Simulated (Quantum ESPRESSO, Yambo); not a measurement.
## LiNbO3 (R3c): changed settings of a GW run in Yambo

Aim: change inputs of a GW run on LiNbO3 (R3c) and see what moves.

Program: Yambo 5.3.0. Level of theory: PBE and many-body steps on it, plane waves. Results are calculated unless marked as measured.

## 1. The starting structure

It takes space group R3c (No. 161, trigonal). The conventional cell has a = 5.152 Å, b = 5.152 Å, c = 13.869 Å, α = 90.00°, β = 90.00°, γ = 120.00°. Nearest to Li lie 6 O at 2.07 to 2.24 Å. Nearest to Nb lie 6 O at 1.88 to 2.13 Å. Nearest to O lie 2 Nb at 1.88 to 2.13 Å and 2 Li at 2.07 to 2.24 Å. Farther neighbours and most contacts between anions are not listed.

Coordinates:

```
Li Nb O
1.0
     2.57580    1.48714    4.62300
    -2.57580    1.48714    4.62300
     0.00000   -2.97428    4.62300
Li Nb O
2 2 6
Direct
  0.28150 0.28150 0.28150
  0.78150 0.78150 0.78150
  0.00006 0.00006 0.00005
  0.50006 0.50006 0.50005
  0.11231 0.35836 0.71959
  0.71959 0.11231 0.35836
  0.35836 0.71959 0.11231
  0.21959 0.85836 0.61231
  0.85836 0.61231 0.21959
  0.61231 0.21959 0.85836
```

The cell and positions come from the Crystallography Open Database and are kept as given unless a step says otherwise.

## 2. Base

This step: Yambo 5.3.0; G0W0 on PBE, plane waves, norm-conserving pseudopotentials.

G0W0 replaces the xc potential by the self-energy, built once from these orbitals. Only a window of levels is corrected, while the sums run over the empty bands that the input names.

Contents of gw1.in:

```
HF_and_locXC
gw0
dyson
ppa
em1d
rim_cut
RandQpts= 1000000
RandGvec= 1 RL
EXXRLvcs= 74 Ry
VXCRLvcs= 296 Ry
Chimod= "HARTREE"
% BndsRnXp
 1 | 125 |
%
NGsBlkXp= 7.5 Ry
% LongDrXp
 1 | 1 | 1 |
%
% GbndRnge
 1 | 125 |
%
DysSolver= "n"
ExtendOut
PPAPntXp= 27.21138 eV
% QPkrange
 1 | 1 | 33 | 36 |
 14 | 14 | 33 | 36 |
%
```

Started as:

```bash
> OMP_NUM_THREADS=2 mpirun -n 2 yambo -F gw1.in -J gw1 -C gw1 > gw1.log
```

The program printed:

```text
 Yambo, version 5.3.0

 [02] CORE Variables Setup
 =========================

  [... cell, symmetries and grids as in the set-up ...]

  [02.05] Energies & Occupations
  ==============================

  [X] === General ===
  [X] Electronic Temperature                        :  0.000000  0.000000 [eV K]
  [X] Bosonic    Temperature                        :  0.000000  0.000000 [eV K]
  [X] Finite Temperature mode                       : no
  [X] El. density                                   :  0.63999E+24 [cm-3]
  [X] Fermi Level                                   :  7.286109 [eV]

  [X] === Gaps and Widths ===
  [X] Conduction Band Min                           :  3.615965 [eV]
  [X] Valence Band Max                              :  0.000000 [eV]
  [X] Filled Bands                                  :   34
  [X] Empty Bands                                   :   35  125
  [X] Direct Gap                                    :  3.618314 [eV]
  [X] Direct Gap localized at k                     :  1
  [X] Indirect Gap                                  :  3.615965 [eV]
  [X] Indirect Gap between kpts                     :   1  14
  [X] Last valence band width                       :  0.310138 [eV]
  [X] 1st conduction band width                     :  1.054799 [eV]

 [03] Transferred momenta grid and indexing
 ==========================================

 IBZ Q-points                                      :  14
 BZ  Q-points                                      :   64

 K/Q-points units:
 rlu = crystal or reduced units; cc = cartesian coordinates; iku = interal k-units

 Q [ 1]         [rlu]:  0.000000  0.000000  0.000000
 Q [ 2]         [rlu]:  0.30242E-16  0.43550E-16  0.25000
 Q [ 3]         [rlu]: -0.60485E-16 -0.87101E-16 -0.50000
 Q [ 4]         [rlu]: -0.58627E-17  0.25000      0.25000
 Q [ 5]         [rlu]: -0.48574E-16  0.25000      0.50000
 Q [ 6]         [rlu]: -0.23169E-16  0.25000     -0.25000
 Q [ 7]         [rlu]:  0.67237E-16 -0.50000     -0.50000
 Q [ 8]         [rlu]:  0.250000  0.250000  0.250000
 Q [ 9]         [rlu]:  0.250000  0.250000  0.500000
 Q [10]         [rlu]:  0.250000  0.250000 -0.250000
 Q [11]         [rlu]:  0.250000  0.500000  0.500000
 Q [12]         [rlu]:  0.250000  0.500000  0.750000
 Q [13]         [rlu]: -0.500000 -0.500000 -0.500000
 Q [14]         [rlu]: -0.25000      0.86495E-17 -0.50000

 [04] Coloumb potential Random Integration (RIM)
 ===============================================

  [04.01] RIM initialization
  ==========================

  * Diagonal components only detected *

  8 x (sBL volume)        :  0.043243 [a.u.]
  sBZ random points       :  1000000
  Points outside the sBZ  :   7967565
  RL volume               :  0.345943 [a.u.]
  Integrated volume       :  0.347351 [a.u.]

  [04.02] RIM integrals
  =====================

  Gamma point sphere radius             :  0.063668 [a.u.]
  Points outside the sphere             :   800538
  [Int_sBZ(q=0) 1/q^2]*(Vol_sBZ)^(-1/3) =:  7.771864
                                 should be <:  7.795600

  Summary of Coulomb integrals for non-metallic bands |Q|[au] RIM/Bare

  Q [1] 0.100000E-4 0.996955 * Q [8] 0.179803 1.045448
  Q [2] 0.195718 1.076413 * Q [4] 0.221544 1.069528
  Q [9] 0.303624 1.027981 * Q [6] 0.322707 1.032449
  Q [11] 0.352869 1.021142 * Q [13] 0.359606 1.016316
  Q [14] 0.369417 1.024018 * Q [5] 0.369417 1.024253
  Q [10] 0.377420 1.024338 * Q [3] 0.391436 1.021889
  Q [7] 0.443089 1.017236 * Q [12] 0.483173 1.013877

 [05] Dipoles
 ============

  [05.01] Setup: observables and procedures
  =========================================

  [WARNING] [x,Vnl] slows the Dipoles computation. To neglect it rename the ns.kb_pp file

 [06] Dynamic Dielectric Matrix (PPA)
 ====================================

 [WR./gw1//ndb.pp]---------------------------------------------------------------
  Brillouin Zone Q/K grids (IBZ/BZ)                :   14   64   14   64
  RL vectors                                       :   9367 [WF]
  Coulomb cutoff potential                         : none
[...]
X matrix size                                    :  295
  X band range                                     :    1  125
  X e/h energy range                               : -1.000000 -1.000000 [eV]
  X Time ordering                                  : R
  X Hxc Kernel                                     : HARTREE
  X Drude frequency                                :  0.000000  0.000000
  X poles                                          :  100.0000 [o/o]
  RL vectors in the sum                            :   9367
  [r,Vnl] included                                 : yes
  Field direction                                  :  0.577350E-5  0.577350E-5  0.577350E-5
  BZ energy Double Grid                            : no
  BZ energy DbGd points                            : 0
  BZ Q point size factor                           : -1.000000
  X Optical Averaged directions                    : none

 [07] Local Exchange-Correlation + Non-Local Fock
 ================================================

 [VXC] Plane waves :   61661
 [EXS] Plane waves :   7763

 QP @ state[ 1 ] K range:  1  1
 QP @ state[ 1 ] b range:   33   36
 QP @ state[ 2 ] K range:  14  14
 QP @ state[ 2 ] b range:   33   36

 [xc] Functional : Perdew, Burke & Ernzerhof(X)+Perdew, Burke & Ernzerhof(C)
 [xc] LIBXC used to calculate xc functional
  PP Number of Atomic Species                      :  3
  NLCC RL compoments                               :   61661
  PP Number of Atomic Species                      :  3
  NLCC RL compoments                               :   61661

 [xc] E_xc :  -38.34309 [Ha]
      E_xc :  -76.68619 [Ry]

  Local XC kind (lXC) : Perdew, Burke & Ernzerhof(X)+Perdew, Burke & Ernzerhof(C)
  Non-Local XC kind (nlXC) : Hartree-Fock

  Corrections @ K [1] :  [eV]
 <33|nlXC|33> = -24.86438  0.32973E-17 <33|lXC|33> = -19.86540  0.47204E-15
 <34|nlXC|34> = -24.86441 -0.23252E-17 <34|lXC|34> = -19.86544 -0.94408E-16
 <35|nlXC|35> = -11.40950 -0.34563E-18 <35|lXC|35> = -17.11427 -0.37763E-15
 <36|nlXC|36> = -11.40949 -0.14131E-18 <36|lXC|36> = -17.11426  0.17702E-16

  Corrections @ K [14] :  [eV]
 <33|nlXC|33> = -24.66870  0.10796E-16 <33|lXC|33> = -19.69235  0.000000
 <34|nlXC|34> = -24.82503 -0.16618E-16 <34|lXC|34> = -19.75561  0.37763E-15
 <35|nlXC|35> = -11.31230  0.71227E-19 <35|lXC|35> = -17.05607 -0.11801E-15
 <36|nlXC|36> = -11.71879  0.37903E-18 <36|lXC|36> = -17.47250  0.14161E-15

  [07.01] Hartree-Fock occupations report
  =======================================

  [Hartree-Fock] === General ===
  [Hartree-Fock] Electronic Temperature             :  0.000000  0.000000 [eV K]
  [Hartree-Fock] Bosonic    Temperature             :  0.000000  0.000000 [eV K]
  [Hartree-Fock] Finite Temperature mode            : no
  [Hartree-Fock] El. density                        :  0.63999E+24 [cm-3]
  [Hartree-Fock] Fermi Level                        :  7.286109 [eV]

  [Hartree-Fock] === Gaps and Widths ===
  [Hartree-Fock] Conduction Band Min                :  3.615965 [eV]
  [Hartree-Fock] Valence Band Max                   : -0.022413 [eV]
  [Hartree-Fock] Filled Bands                       :   34
  [Hartree-Fock] Empty Bands                        :   35  125
  [Hartree-Fock] Direct Gap                         :  3.726592 [eV]
  [Hartree-Fock] Direct Gap localized at k          :   5
  [Hartree-Fock] Indirect Gap                       :  3.638378 [eV]
  [Hartree-Fock] Indirect Gap between kpts          :   8   5
  [Hartree-Fock] Last valence band width            :  5.157628 [eV]
  [Hartree-Fock] 1st conduction band width          :  5.743769 [eV]

 [08] Dyson equation: Newton solver
 ==================================

  [08.01] G0W0 (W PPA)
  ====================

  [  GW  ] Bands range     :    1  125
  [GW/PPA] G damping       :  0.100000 [eV]

  QP @ state[ 1 ] K range:  1  1
  QP @ state[ 1 ] b range:   33   36
  QP @ state[ 2 ] K range:  14  14
  QP @ state[ 2 ] b range:   33   36

   Sc/G bands                                       :    1  125
   Sc/G damping                                     :  0.100000 ev
   Sc bands terminator                              : no
   Sx RL components                                 :   7763

   QP @ state[ 1 ] K range                          :  1  1
   QP @ state[ 1 ] b range                          :   33   36
   QP @ state[ 2 ] K range                          :  14  14
   QP @ state[ 2 ] b range                          :   33   36
   GF energies kind                                 : Perdew, Burke & Ernzerhof(X)+Perdew, Burke & Ernzerhof(C)
   GF WF`s kind                                     : Perdew, Burke & Ernzerhof(X)+Perdew, Burke & Ernzerhof(C)
   Xs energies kind                                 : Perdew, Burke & Ernzerhof(X)+Perdew, Burke & Ernzerhof(C)
   Xs WF`s kind                                     : Perdew, Burke & Ernzerhof(X)+Perdew, Burke & Ernzerhof(C)

 [11] Game Over & Game summary
```

It took 9.1 min on 2 MPI ranks of Arm Neoverse V1, shared host; peak memory 2.4 GiB.

This step gave:

* G0W0 gap on the points computed: 5.234 eV
* starting gap on the mesh: 3.616 eV
* k of the valence top: 0, 0, 0
* k of the conduction bottom: -0.25, 0, 0.5
* least direct G0W0 gap on the computed points: 5.249 eV
* Z at the valence top: 0.7743
* Z at the conduction bottom: 0.8130

The gap on the mesh goes from 3.62 eV to 5.23 eV, a correction of +1.62 eV.

## 3. Scissors in G

gw2.in, as its differences from gw1.in of step 2:

```diff
@@ -28 +28,4 @@
 %
+% GfnQP_E
+ 0.5 | 1.0 | 1.0 |
+%
```

Started as:

```bash
> OMP_NUM_THREADS=2 mpirun -n 2 yambo -F gw2.in -J gw2,gw1_W -C gw2 > gw2.log
```

The program printed:

```text
 Yambo, version 5.3.0

 [02] CORE Variables Setup
 =========================

  [... cell, symmetries and grids as in the set-up ...]

  [02.05] Energies & Occupations
  ==============================

  [X] === General ===
  [X] Electronic Temperature                        :  0.000000  0.000000 [eV K]
  [X] Bosonic    Temperature                        :  0.000000  0.000000 [eV K]
  [X] Finite Temperature mode                       : no
  [X] El. density                                   :  0.63999E+24 [cm-3]
  [X] Fermi Level                                   :  7.286109 [eV]

  [X] === Gaps and Widths ===
  [X] Conduction Band Min                           :  3.615965 [eV]
  [X] Valence Band Max                              :  0.000000 [eV]
  [X] Filled Bands                                  :   34
  [X] Empty Bands                                   :   35  125
  [X] Direct Gap                                    :  3.618314 [eV]
  [X] Direct Gap localized at k                     :  1
  [X] Indirect Gap                                  :  3.615965 [eV]
  [X] Indirect Gap between kpts                     :   1  14
  [X] Last valence band width                       :  0.310138 [eV]
  [X] 1st conduction band width                     :  1.054799 [eV]

 [03] Transferred momenta grid and indexing
 ==========================================

 IBZ Q-points                                      :  14
 BZ  Q-points                                      :   64

 K/Q-points units:
 rlu = crystal or reduced units; cc = cartesian coordinates; iku = interal k-units

 Q [ 1]         [rlu]:  0.000000  0.000000  0.000000
 Q [ 2]         [rlu]:  0.30242E-16  0.43550E-16  0.25000
 Q [ 3]         [rlu]: -0.60485E-16 -0.87101E-16 -0.50000
[...]
[G+QP] Indirect Gap between kpts                  :   1  14
  [G+QP] Last valence band width                    :  0.310138 [eV]
  [G+QP] 1st conduction band width                  :  1.054799 [eV]

  [coarse-grid] Minimum Bare Gap        [ev]:  3.615965
  [coarse-grid] Minimum Gap Correction  [ev]:  0.500000

  Eqp @ K [ 1]
  -54.11269 -54.09744 -42.55728 -42.55469 -30.44883 -30.44883 -30.36712 -30.29001
  -30.29001 -30.18041 -16.89526 -16.22849 -16.22849 -15.32459 -15.10845 -15.10845
  -4.416750 -4.416750 -4.208237 -4.147975 -4.147975 -3.252457 -2.101803 -2.013288
[...]
Eqp @ K [ 2]
[...]
Eqp @ K [ 3]
[...]
Eqp @ K [ 8]
[...]
Eqp @ K [ 9]
[...]
[... 37 further rows ...]
   17.89311  18.19579  18.59461  19.42380  19.62623  20.29313  21.00507  21.33341
   21.60191  22.50478  22.76706  23.18412  24.27897  24.87716  25.56150  26.39467

 [06] Dipoles
 ============

  [06.01] Setup: observables and procedures
  =========================================

 [07] Dynamic Dielectric Matrix (PPA)
 ====================================

   Sc/G bands                                       :    1  125
   Sc/G damping                                     :  0.100000 ev
   Sc bands terminator                              : no
   Sx RL components                                 :   7763

   QP @ state[ 1 ] K range                          :  1  1
   QP @ state[ 1 ] b range                          :   33   36
   QP @ state[ 2 ] K range                          :  14  14
   QP @ state[ 2 ] b range                          :   33   36
   GF energies kind                                 : Perdew, Burke & Ernzerhof(X)+Perdew, Burke & Ernzerhof(C)+ user defined corrections @E
   GF WF`s kind                                     : Perdew, Burke & Ernzerhof(X)+Perdew, Burke & Ernzerhof(C)
   Xs energies kind                                 : Perdew, Burke & Ernzerhof(X)+Perdew, Burke & Ernzerhof(C)
   Xs WF`s kind                                     : Perdew, Burke & Ernzerhof(X)+Perdew, Burke & Ernzerhof(C)

 [12] Game Over & Game summary
```

Run time: 92 s. Hardware: 2 MPI ranks; peak memory 2.4 GiB.

Numbers from this step:

```yaml
g0w0_gap_on_the_points_computed: 5.303 eV
starting_gap_on_the_mesh: 3.616 eV
k_of_the_valence_top: 0, 0, 0
k_of_the_conduction_bottom: -0.25, 0, 0.5
least_direct_g0w0_gap_on_the_computed_points: 5.317 eV
z_at_the_valence_top: 0.7749
z_at_the_conduction_bottom: 0.8177
```

The program's own table gives 5.394 eV, which is too large where the input levels are shifted: this version takes Σc at the unshifted level E₀, yet steps from the shifted one. The value above is the Newton step from E₀, E₀ + Z(Σc + Σx − Vxc), rebuilt from the printed columns.

## 4. Exchange cutoff

gw5.in, as its differences from gw2.in of step 3:

```diff
@@ -8,3 +8,3 @@
 RandGvec= 1 RL
-EXXRLvcs= 74 Ry
+EXXRLvcs= 148 Ry
 VXCRLvcs= 296 Ry
@@ -28,4 +28 @@
 %
-% GfnQP_E
- 0.5 | 1.0 | 1.0 |
-%
```

Started as:

```bash
> OMP_NUM_THREADS=2 mpirun -n 2 yambo -F gw5.in -J gw5,gw1_W -C gw5 > gw5.log
```

The program printed:

```text
 Yambo, version 5.3.0

 [02] CORE Variables Setup
 =========================

  [... cell, symmetries and grids as in the set-up ...]

  [02.05] Energies & Occupations
  ==============================

  [X] === General ===
  [X] Electronic Temperature                        :  0.000000  0.000000 [eV K]
  [X] Bosonic    Temperature                        :  0.000000  0.000000 [eV K]
  [X] Finite Temperature mode                       : no
  [X] El. density                                   :  0.63999E+24 [cm-3]
  [X] Fermi Level                                   :  7.286109 [eV]

  [X] === Gaps and Widths ===
  [X] Conduction Band Min                           :  3.615965 [eV]
  [X] Valence Band Max                              :  0.000000 [eV]
  [X] Filled Bands                                  :   34
  [X] Empty Bands                                   :   35  125
  [X] Direct Gap                                    :  3.618314 [eV]
  [X] Direct Gap localized at k                     :  1
  [X] Indirect Gap                                  :  3.615965 [eV]
  [X] Indirect Gap between kpts                     :   1  14
  [X] Last valence band width                       :  0.310138 [eV]
  [X] 1st conduction band width                     :  1.054799 [eV]

 [03] Transferred momenta grid and indexing
 ==========================================

 IBZ Q-points                                      :  14
 BZ  Q-points                                      :   64

 K/Q-points units:
 rlu = crystal or reduced units; cc = cartesian coordinates; iku = interal k-units

 Q [ 1]         [rlu]:  0.000000  0.000000  0.000000
 Q [ 2]         [rlu]:  0.30242E-16  0.43550E-16  0.25000
 Q [ 3]         [rlu]: -0.60485E-16 -0.87101E-16 -0.50000
[...]
Q [ 8]         [rlu]:  0.250000  0.250000  0.250000
 Q [ 9]         [rlu]:  0.250000  0.250000  0.500000
 Q [10]         [rlu]:  0.250000  0.250000 -0.250000
 Q [11]         [rlu]:  0.250000  0.500000  0.500000
 Q [12]         [rlu]:  0.250000  0.500000  0.750000
 Q [13]         [rlu]: -0.500000 -0.500000 -0.500000
 Q [14]         [rlu]: -0.25000      0.86495E-17 -0.50000

 [04] Coloumb potential Random Integration (RIM)
 ===============================================

 Summary of Coulomb integrals for non-metallic bands |Q|[au] RIM/Bare

 Q [1] 0.100000E-4 0.996955 * Q [8] 0.179803 1.045448
 Q [2] 0.195718 1.076413 * Q [4] 0.221544 1.069528
 Q [9] 0.303624 1.027981 * Q [6] 0.322707 1.032449
 Q [11] 0.352869 1.021142 * Q [13] 0.359606 1.016316
 Q [14] 0.369417 1.024018 * Q [5] 0.369417 1.024253
 Q [10] 0.377420 1.024338 * Q [3] 0.391436 1.021889
 Q [7] 0.443089 1.017236 * Q [12] 0.483173 1.013877

 [05] Dipoles
 ============

  [05.01] Setup: observables and procedures
  =========================================

 [06] Dynamic Dielectric Matrix (PPA)
 ====================================

   Sc/G bands                                       :    1  125
   Sc/G damping                                     :  0.100000 ev
   Sc bands terminator                              : no
   Sx RL components                                 :  21813

   QP @ state[ 1 ] K range                          :  1  1
   QP @ state[ 1 ] b range                          :   33   36
   QP @ state[ 2 ] K range                          :  14  14
   QP @ state[ 2 ] b range                          :   33   36
   GF energies kind                                 : Perdew, Burke & Ernzerhof(X)+Perdew, Burke & Ernzerhof(C)
   GF WF`s kind                                     : Perdew, Burke & Ernzerhof(X)+Perdew, Burke & Ernzerhof(C)
   Xs energies kind                                 : Perdew, Burke & Ernzerhof(X)+Perdew, Burke & Ernzerhof(C)
   Xs WF`s kind                                     : Perdew, Burke & Ernzerhof(X)+Perdew, Burke & Ernzerhof(C)

 [11] Game Over & Game summary
```

Elapsed: 93 s, on 2 MPI ranks; peak memory 2.4 GiB; 5.9 min of CPU time.

This step gave:

```
G0W0 gap on the points computed              : 5.236 eV
starting gap on the mesh                     : 3.616 eV
k of the valence top                         : 0, 0, 0
k of the conduction bottom                   : -0.25, 0, 0.5
least direct G0W0 gap on the computed points : 5.250 eV
Z at the valence top                         : 0.7743
Z at the conduction bottom                   : 0.8130
```

[end of part 1 of 2]

[Paths, hosts, dates, memory and timing lines, banners, echoed tables and standing remarks are left out of the program output.]

[Logs are printed without paths, hosts, clocks, repeated set-up lines and the standing remarks that a program may print on its own settings, such as how far it seeks lower states.]

[Runs of the session that timed out or met a known fault of the program may be left out.]

[Hosts, paths, dates, database ids (printed as entryN), source tags and the programs' standing remarks are cut or masked in the printed files.]

[This study's Quantum ESPRESSO runs used version 7.5.]
